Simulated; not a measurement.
# H_i (antibonding, by P) in BP (F-43m), charge −1, part 2 of 2

How does the lattice of BP (F-43m) respond to H_i (antibonding, by P) at charge −1, and which states lie at the filling edge? The model is a cell of 54 host atoms with 1 H put in.

Plane-wave PAW DFT, r2SCAN; relaxation and single points of a defect supercell at fixed charge in a uniform background.

So far: Starting point; Relaxation, r2SCAN.

## 3. Levels and charges at this geometry

Level of this step: plane-wave PAW DFT, r2SCAN; single point of a charged defect supercell on the structure relaxed with r2SCAN; PAW set soft_1.

This run also reports how far each state near the gap is spread.

File qm1.point/input.yaml:

```yaml
crystal:
  checkpoint: "../qm1.relax.run"
  host: checkpoint
total_charge: -1
basis:
  ecutwfc: 500
  xc_grid: 2
hamiltonian:
  xc: r2scan
  pseudopotentials: { kind: paw, paw: { folder: soft_1 } }
kpoints:
  mp_grid: { grid: [2, 2, 2], shift: [0.5, 0.5, 0.5] }
scf:
  occupations: { method: fixed }
  max_iter: 80
output:
  forces: true
  eigenvalues: true
  charged_corrections:
    epsilon: 9.31
    static_epsilon: 9.42
    defect_position: [0.189277, 0.522611, 0.522611]
  eigenstates: { localisation: true }
  populations: true
  band_densities: [{ bands: [v1, v1] }, { bands: [c1, c1] }]
  write_density: true
  write_potential: true
  volumetric_format: npy
  elf: true
checkpoint:
  read: "../qm1.relax.run"
  write: "../qm1.point.run"
  compress: false
  write_wavefunctions: false
  write_every: 100000
```

On the command line:

```console
> dft run input.yaml --threads 4 --pin off --max-ram 7536MiB --backend cpu --events-out ev --progress --plain --runs-dir out
```

Numbers of over 12 decimals in the logs are rounded to 6 here.

Output:

```text
[...]
crystal.checkpoint: the structure is that of <dir>, a `relax` run, at its step 7: its result, under r2scan at a charge of -1 e; 55 atoms read, 0 with a starting moment; crystal.structure_sha256 for this input is
[...]
Crystal: 55 atoms, lattice volume = 688.559 Å³
Basis set: ecut = 500 eV, 17477 PW (Γ), exchange–correlation on 150×150×150 points (8 copies of the dense FFT grid, shifted against one another)
Bands: 164, of which v1, the nominal top of the filled ones, is band 109 counted from 1 (108 counted from 0)
Symmetry: 1 space group operations
[...]
k-points: 4 of 8 (time reversal used)
[...]
SCF iter   1: F=—  HF=-24752.623134 eV  |F-HF|=—  |Δ(HF+E_count)|=         —  Δρ=1.07e-6  dr2=5.96e-9  dr2_τ=1.79e-10  ethr=8.67e-12  ⟨swp⟩=3.0  Hψ=1538  notcnv=0
[...]
SCF iter   2: F=-24752.623134 eV  HF=-24752.623134 eV  |F-HF|=2.26e-9  |Δ(HF+E_count)|=   3.74e-9  Δρ=6.65e-7  dr2=2.22e-9  dr2_τ=5.54e-11  ethr=2.73e-12  ⟨swp⟩=8.8  Hψ=3172  notcnv=0
SCF 1 converged in 2 iterations: F = -24752.623134 eV  dr2 = 2.22e-9
[...]
SCF converged after 2 iterations
Free energy (F): -24752.623134 eV
[...]
Internal energy: -24752.623134 eV  (E = F + TS)
E sigma→0 (E₀):  -24752.623134 eV
Fermi energy:    8.624241 eV
[...]
--- Forces (eV/Å), atoms counted from 1 ---
  atom   1  B     -0.00071362     0.00241287    -0.00326714
  atom   2  P      0.00327309    -0.00288317    -0.00025487
  [... 1 atom left out ...]
  atom   4  P     -0.00248982    -0.00128074    -0.00216911
  [... 3 atoms left out ...]
  atom   8  P     -0.00064994    -0.00574058    -0.00099670
  [... 1 atom left out ...]
  atom  10  P     -0.00396249    -0.00972678    -0.00551680
  atom  11  B      0.00254439     0.00549844    -0.00005024
  [... 5 atoms left out ...]
  atom  17  B     -0.00317973     0.00295796     0.00068971
  [... 9 atoms left out ...]
  atom  27  B     -0.00123209     0.00594692     0.00078786
  [... 1 atom left out ...]
  atom  29  B     -0.00237019    -0.00391776    -0.00252966
  [... 3 atoms left out ...]
  atom  33  B     -0.00107272     0.00221435    -0.00580607
  [... 12 atoms left out ...]
  atom  46  P     -0.00217110    -0.00251571    -0.00174777
  [... 8 atoms left out ...]
  atom  55  H      0.01796273     0.01641898     0.01835539
  max |Σ_I F_I| component: 1.76e-3 eV/Å
--- Charged-cell corrections in eV (Makov–Payne, q = -1.000 e, ε = 9.310 of the electrons, 9.420 with the ions) ---
[...]
E_corr1          = +0.252948  (monopole, q²α_M/2εL)
  F Makov-Payne    = n/a  (the rows are of the electrons' constant alone; dft place-levels tells what screens the charge)
[...]
--- Band table (eV) ---
[...]
[... further k-points left out ...]
--- Löwdin populations: 55 sites ---
  site symbol       q [e]
     0      B      3.5773
     1      P      4.3810
  [... 1 atom left out ...]
     3      P      4.3558
  [... 3 atoms left out ...]
     7      P      4.3559
  [... 1 atom left out ...]
     9      P      4.3547
    10      B      3.5802
  [... 5 atoms left out ...]
    16      B      3.5807
  [... 9 atoms left out ...]
    26      B      3.5803
  [... 1 atom left out ...]
    28      B      3.5809
  [... 3 atoms left out ...]
    32      B      3.5808
  [... 12 atoms left out ...]
    45      P      4.3558
  [... 8 atoms left out ...]
    54      H      1.2242
  spilling = 0.008181 (of n_electrons = 218.000000)
--- Band densities, each state counted as filled ---
  window                                       electrons  max residual (eV)  cut levels
  bands: [v1, v1]                               2.000000             3.2e-9           0
  bands: [c1, c1]                               2.000000             1.8e-5           1
```

Wall time 11 s (4 threads of Intel Xeon 6975P-C (Granite Rapids), shared host); peak memory 2.9 GiB.

From eigenstates.tsv, first k-point; energies on the run's zero. The participation number counts the atoms that a state is spread over, of 55; bands count from 0.

| spin | band | energy (eV) | occupation | participation | largest share on | share |
| --- | --- | --- | --- | --- | --- | --- |
| both | 103 | 6.957 | 2.00 | 52.5 | B23 | 0.03 |
| both | 104 | 6.958 | 2.00 | 52.5 | B31 | 0.03 |
| both | 105 | 7.102 | 2.00 | 52.1 | B35 | 0.03 |
| both | 106 | 7.856 | 2.00 | 52.8 | B23 | 0.03 |
| both | 107 | 7.857 | 2.00 | 52.8 | B31 | 0.03 |
| both | 108 | 8.159 | 2.00 | 9.1 | H55 | 0.30 |
| both | 109 | 9.939 | 0.00 | 53.7 | P38 | 0.02 |
| both | 110 | 9.939 | 0.00 | 53.7 | P38 | 0.02 |
| both | 111 | 10.048 | 0.00 | 51.4 | P38 | 0.03 |
| both | 112 | 10.237 | 0.00 | 50.7 | B51 | 0.03 |
| both | 113 | 10.237 | 0.00 | 50.7 | P24 | 0.03 |

Under r2SCAN at the first k-point of a 2×2×2 shifted mesh, the highest filled state is spread over 9 of 55 atoms, and the lowest empty one, 1.78 eV above it, is spread over 54 of 55 atoms.

Valence electrons by atom (Löwdin), nearest atoms first, with the excess over far atoms of the same element, which can also hold differences between inequivalent host sites (the log counts sites from 0):

| atom | distance from the centre (Å) | electrons | excess |
| --- | --- | --- | --- |
| H55 | 0.56 | 1.224 | - |
| P10 | 1.44 | 4.355 | -0.034 |
| B29 | 2.09 | 3.581 | 0.004 |
| B33 | 2.10 | 3.581 | 0.004 |
| B17 | 2.10 | 3.581 | 0.004 |
| P4 | 2.20 | 4.356 | -0.033 |
| P8 | 2.21 | 4.356 | -0.033 |
| P46 | 2.21 | 4.356 | -0.033 |

Smooth density of the highest filled band in the ac plane at fractional y = 0.523, through the centre, with atoms of H within 0.45 Å of it.

Ten steps, logarithmic in the rise over the least value, from '_' (0.00 Å⁻³) to '@' (0.60 Å⁻³), each cell a mean:
```
________________________________________________________
________________________________________________________
________________________________________________________
________________________________________________________
________________________________________________________
________________________________________________________
..__........______....__________________......____......
________..::::..__......__________________....____..::..
____....__....::..________________________________::::..
..--======::....::..______________________________::::__
..==**####**==....::..____________________________..::..
__--**%%@@%%**--__......__________________________..::..
__..==##@@@@##==..__....____________________________....
____..==**##**==::____..________________________________
________--====--..______________________________________
__________......____..__________________________________
______..................________________________________
________..::::::::::....________________________________
____________..........__________________________________
________________________________________________________
__________________....__________________________________
__________________......________________________________
____________________....________________________________
________________________________________________________
```
Columns run along a (9.9 Å), rows up along c (9.9 Å). Atoms in or near the plane, at fractional coordinates: H at (0.17, 0.50).

Smooth density of the lowest empty band in the ac plane at fractional y = 0.523, through the centre, with atoms of H within 0.45 Å of it.

Ten steps, logarithmic in the rise over the least value, from '_' (0.06 × 1e-2 Å⁻³) to '@' (3.04 × 1e-2 Å⁻³), each cell a mean:
```
------==++****==::::::::--==++++==--::....::--++**++==--
++======++**##++==++++======++**++--====------++****++==
**++++==++************++++++++****++++++++====++**##****
**++++++++++++++++******++++++++++++++++++++====++++****
==++++++++++========++****++++++========================
--====++++++====--==++++******++==------==========------
::--==++++**++==----==++++******++--::::--==========--::
..::--==++****++::::--====++******==....::------------::
::::::::==****++--::::----==++**++--..__::--------::::--
==========++****++++==--====++****====--------==========
==++**####++++****##**++====++**##****++++======++****++
==--**%%@@%%**==++****++++++++++******++++++++====++****
==::::**@@@@##==--==++++++++++++======++++++++++======++
==--..::++##**==::--====++++++++==----====++++++++======
====--::::==++==::::--====++++++++------====++++**++==--
--==============--..::----==****++==::::::--==++****==--
----====++**++==--::::::--==****++==--::::::--++**++==::
++======++****==::--------==**##**========--==++****++==
**++++====++++++----========++**##****++++++++++**##****
++**++++++======----========++++++++++++++++++++++****++
==++++++++======----================--==++++++++++++==--
--==++++++++==--------======++==--::::::--==++++++==--::
::--==++++++++--::::----====++++==::__..::--==++++++--..
::----==++**++==..__..::--==++++++--____..::--++**++==::
```
Columns run along a (9.9 Å), rows up along c (9.9 Å). Atoms in or near the plane, at fractional coordinates: H at (0.17, 0.50).

ELF in the ac plane at fractional y = 0.523, through the centre, with atoms of H within 0.45 Å of it. It is the smooth field of the valence electrons, not physical close to the nuclei.

Ten even steps from '_' (0.03) to '@' (0.98), each cell a mean:
```
**==::::++**********++::::==********##++--::--********##
**++::..::++********++--..::==**********==....--********
**++::____::++******++--____::==********==..__..--++****
**==::______::==****++--______..==******==..______--++**
++==..________..==++==::________..--++++--..________::==
--::::..........::::--::............::--::............::
::::::--========----::::::--========--::::::----======--
==::..--++********++--::--++**********==::::==++********
++--..::==**********==::::==********##**--::--++********
++==::::--++++++****++::..::++**********==....--++**++++
++++++####++++++****++--____..==********==..__..--++**++
++==++@@@@%%++==++**++--______..==******==..______--++**
==--::**@@@@##::::====--________..--++++--..________::==
::::..::++##++::..::::::............::--::............::
::::..::--====--::::::::::--========--::::::--========--
==::::--++++++++++++--::--++**********==::::==**********
**==::--++**++++****++::::==********##++--::--********##
**==::..--++********++--..::==**********==....==********
**++::____::++******++--____..==********==..__..--++****
**==::______::==****++::______..==******==..____..--++**
++==::________..--====::________..--++++--..________::==
--::::............::--::............::--::............::
::::::--========----::::----========--::::::--========--
==::::==++********++--::--++**********==::::==**********
```
Columns run along a (9.9 Å), rows up along c (9.9 Å). Atoms in or near the plane, at fractional coordinates: H at (0.17, 0.50).

From the caveats of place-levels on the r2SCAN run of this state at a 2×2×2 shifted mesh, each cut to its opening words:

- charge −1: its alignment with the host at atomic sites is doubtful: the mean over the far sites moves by +0.0557 eV from their farther parts to their nearer, more than [...]

## 4. What came out

* charge: −1
* total moment: none, the run has no spin polarisation
* energy gained in the first finished relaxation of this state as set up: 1.87 eV, from the start as set up
* largest displacement from the places given at the start: 0.56 Å
* neighbours of H55: P 1.96, P 1.96, P 1.97, P 2.00, B 2.35, B 2.35, B 2.35, B 2.37, B 2.37, B 2.37 Å
* correction by place-levels, image charge and alignment (r2SCAN): 0.20 eV
* highest filled state at the first k-point: spread over 9 of 55 atoms
* lowest empty state at the first k-point: 1.78 eV above it, spread over 54 of 55 atoms

At charge −1 the cell relaxes by 1.87 eV from its start (a figure that depends in part on that start) in its first finished relaxation; after the last one (r2SCAN) atoms stand up to 0.56 Å from the places given at the start; at the first k-point the highest filled state is spread over 9 of 55 atoms and the lowest empty one lies 1.78 eV above it. place-levels (r2SCAN) holds charge −1 at 0 μB, and puts (0/−1) at 0.81 eV (no change of the lowest state) above the valence top, with a gap of 1.53 eV. The energy fell by 1.875 eV from the randomly displaced start; against the sites as typed, H55 ends farthest off, by 0.56 Å, once the mean shift is taken out. Against a neutral run at the same places, place-levels reads the difference in charge as narrow (1.24 Å where it is widest against the cell, wide from 1.40 Å); the carrier so read can be that of either run. What this leaves open: r2SCAN makes the gap too small and tends to spread out bound carriers.

[Logs are printed without paths, hosts, clocks, repeated set-up lines and the standing remarks that a program may print on its own settings, such as how far it seeks lower states.]

[Hosts, paths, dates, database ids (printed as entryN), source tags and the programs' standing remarks are cut or masked in the printed files.]

[A defect's name tells the site on which it was built; relaxed atoms can leave that site.]

[For some hosts the program warned that the k-mesh of the response run may be too coarse for force constants and the static dielectric constant; such warnings are not shown here.]
